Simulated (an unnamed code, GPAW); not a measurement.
# Optical spectrum of SiO (model structure), level by level, part 2 of 2

Aim: to see which settings the spectrum of SiO (model structure) depends on. The structure is a model built here, which may or may not match a known phase. It was built so: All S replaced by O and Sn replaced by Si in the Cmcm structure of SnS. The cell is first relaxed with the unnamed code.

GPAW 26.7.0; DFT, PBE, plane-wave PAW (GPAW data sets), scalar-relativistic, RPA, optical limit.

So far, electronic dielectric constant ε∞, mean over x, y and z (by symmetry where fewer were run): step 5 (dielectric function, RPA) 6.12.

## 7. Local-field cutoff, 130 eV

Local fields come from the short-wavelength part of the response; the cutoff sets how many plane waves describe it.

This step: DFT, PBE, plane-wave PAW (GPAW data sets), scalar-relativistic, RPA, optical limit (GPAW 26.7.0).

Contents of df.py:

```python
from gpaw.response.df import DielectricFunction

df = DielectricFunction('full.gpw', frequencies={'type': 'nonlinear', 'domega0': 0.03, 'omega2': 8},
                        ecut=130,
                        eta=0.1,
                        nbands=41,
                        txt='df.txt')
for direction in ['z']:
    df.get_dielectric_function(xc='RPA', direction=direction, filename=f'df_{direction}.csv')
```

The run is started by

```console
$ OMP_NUM_THREADS=1 python df.py
```

Log:

```text
Using integrator: PointIntegrator
NonLinearFrequencyDescriptor(from 0.000 to 54.791 eV, 477 points)
Nonperiodic BCs:  [False False False]
Using integrator: PointIntegrator
NonLinearFrequencyDescriptor(from 0.000 to 54.791 eV, 477 points)
Nonperiodic BCs:  [False False False]

Calculating chi0 body with:
    Ground state adapter containing:
    Number of spins: 1
    Number of kpoints: 512
    Number of irreducible kpoints: 150
    Number of completely occupied states: 10
    Number of partially occupied states: 10

    Linear response parametrization:
    q_c: [0.0, 0.0, 0.0]
[...]
Calculating chi0 optical extensions with:
    Ground state adapter containing:
    Number of spins: 1
    Number of kpoints: 512
    Number of irreducible kpoints: 150
    Number of completely occupied states: 10
    Number of partially occupied states: 10

    Linear response parametrization:
    Number of frequency points: 477
    Planewave cutoff: 130.0
    Number of bands: 41
    Number of planewaves: 201
    Broadening (eta): 0.1
Integrating chi0 head and wings.

Symmetries of q_c:
    Direct symmetries (Uq -> q): 4
    Indirect symmetries (TUq -> q): 0
In total 4 allowed symmetries.

150 groups of equivalent kpoints. 70.703125% reduction.

Integral kind: spectral function wings
```

Read-outs, printed or worked out from the files:

```
centre of weight of the main loss peak, E along z : 19.14 eV
electronic dielectric constant ε∞ along z         : 7.204
```

The Im ε has structure finer than the step of the table below, so its rows give means over 1 eV, whole bins alone (the curve runs from 0 to 25.0 eV). Peaks (eV: height): base run 3.2: 15.6, 5.9: 12.7; local-field cutoff, 130 eV 3.2: 15.1, 6.4: 12.6, 11.0: 3.39.

The runs together. Table of Im ε by photon energy; means over each step:

```csv
photon energy (eV),base run,"local-field cutoff, 130 eV"
1,0.108,0.105
2,1.53,1.48
3,8.82,8.52
4,5.06,4.97
5,3.59,3.44
6,10.8,10.6
7,5.72,5.99
8,1.95,2.01
9,2.30,2.33
10,2.57,2.60
11,2.56,2.56
12,1.44,1.45
13,0.939,0.938
14,1.06,1.06
15,0.713,0.710
16,0.802,0.799
17,0.713,0.715
18,0.567,0.570
19,0.481,0.484
20,0.320,0.322
21,0.283,0.285
22,0.262,0.265
23,0.263,0.266
24,0.216,0.218
```

ε∞ along z goes from 7.31 to 7.20.

## 8. Fewer bands

Transitions reach only as high as the empty bands summed, and the bands left out also lower the static response.

Contents of df.py:

```python
from gpaw.response.df import DielectricFunction

df = DielectricFunction('full.gpw', frequencies={'type': 'nonlinear', 'domega0': 0.03, 'omega2': 8},
                        ecut=80,
                        eta=0.1,
                        nbands=20,
                        txt='df.txt')
for direction in ['x']:
    df.get_dielectric_function(xc='RPA', direction=direction, filename=f'df_{direction}.csv')
```

The run is started by

```console
$ OMP_NUM_THREADS=1 python df.py
```

Log:

```text
Using integrator: PointIntegrator
NonLinearFrequencyDescriptor(from 0.000 to 35.033 eV, 416 points)
Nonperiodic BCs:  [False False False]
Using integrator: PointIntegrator
NonLinearFrequencyDescriptor(from 0.000 to 35.033 eV, 416 points)
Nonperiodic BCs:  [False False False]

Calculating chi0 body with:
    Ground state adapter containing:
    Number of spins: 1
    Number of kpoints: 512
    Number of irreducible kpoints: 150
    Number of completely occupied states: 10
    Number of partially occupied states: 10

    Linear response parametrization:
    q_c: [0.0, 0.0, 0.0]
[...]
Calculating chi0 optical extensions with:
    Ground state adapter containing:
    Number of spins: 1
    Number of kpoints: 512
    Number of irreducible kpoints: 150
    Number of completely occupied states: 10
    Number of partially occupied states: 10

    Linear response parametrization:
    Number of frequency points: 416
    Planewave cutoff: 80.0
    Number of bands: 20
    Number of planewaves: 115
    Broadening (eta): 0.1
Integrating chi0 head and wings.

Symmetries of q_c:
    Direct symmetries (Uq -> q): 4
    Indirect symmetries (TUq -> q): 0
In total 4 allowed symmetries.

150 groups of equivalent kpoints. 70.703125% reduction.

Integral kind: spectral function wings
```

Read-outs, printed or worked out from the files:

* electronic dielectric constant ε∞ along x: 6.978

The runs together. Table of Im ε by photon energy; read off at these points:

```csv
photon energy (eV),base run,fewer bands
0.0,0,0
1.0,0.0950,0.0918
2.0,0.678,0.651
2.3,3.47,3.34
3.0,10.5,9.98
4.0,3.17,3.14
5.0,3.12,3.05
6.0,12.5,12.4
6.1,13.2,13.2
7.0,5.54,5.87
8.0,1.62,1.68
8.6,3.01,3.07
9.0,2.54,2.59
10.0,2.55,2.62
11.0,3.31,3.52
12.0,1.13,-
13.0,0.662,-
14.0,1.13,-
15.0,0.910,-
16.0,0.740,-
17.0,0.749,-
18.0,0.584,-
19.0,0.467,-
20.0,0.285,-
21.0,0.256,-
22.0,0.242,-
23.0,0.258,-
24.0,0.227,-
```

ε∞ along x goes from 7.19 to 6.98.

## 9. Result

Missteps, static runs and runs along another axis are left out of this table.

The series side by side:

```
no.                                               run  electronic dielectric constant ε∞ along x
  1                          dielectric function, RPA                                      7.188
  2  long-range kernel, α = 0.5 with scissors of 1 eV                                      7.457
  3                                       fewer bands                                      6.978
```

## 10. Outcome

```
electronic dielectric constant ε∞, mean over x, y and z (by symmetry where fewer were run) (RPA) : 6.12
centre of weight of the strongest loss peak in the window, first axis                            : 19.3 eV
```

ε∞ moves most in “long-range kernel, α = 0.5 with scissors of 1 eV, E ∥ x” (+4 %), “fewer bands, E ∥ x” (-3 %) and “local-field cutoff, 130 eV, E ∥ z” (-1 %). On the mesh the gap is 1.84 eV and the least direct gap 2.25 eV, so on this mesh the band edges lie at different points. Across the runs of step 9 the electronic dielectric constant ε∞ along x runs from 6.98 (fewer bands) to 7.46 (long-range kernel, α = 0.5 with scissors of 1 eV). In the base spectrum excitons and phonon-assisted transitions are missing; PBE gaps are as a rule too small, which pulls the onset down and ε∞ up. Long-range and bootstrap kernels model the attraction of electron and hole only roughly. The cell grew by 45 % in the relaxation, which can come from the guessed start or, where layers or molecules are weakly bound, from the missing dispersion term; a larger cell lowers ε. In this version of GPAW the matrix elements of the optical limit are incomplete, which can lower ε − 1 by up to a tenth where first-row anions or d states rule, and shift it by more in d metals. In the base run the sum runs over mesh points 0.26 Å⁻¹ apart with no interpolation, so peaks are partly noise of the mesh and static values carry its error.

[Machine, clock and banner lines and Python warnings are left out of the logs.]

[Logs are printed without paths, hosts, clocks, repeated set-up lines and the standing remarks that a program may print on its own settings, such as how far it seeks lower states.]

[Hosts, paths, dates, database ids (printed as entryN), source tags and the programs' standing remarks are cut or masked in the printed files.]
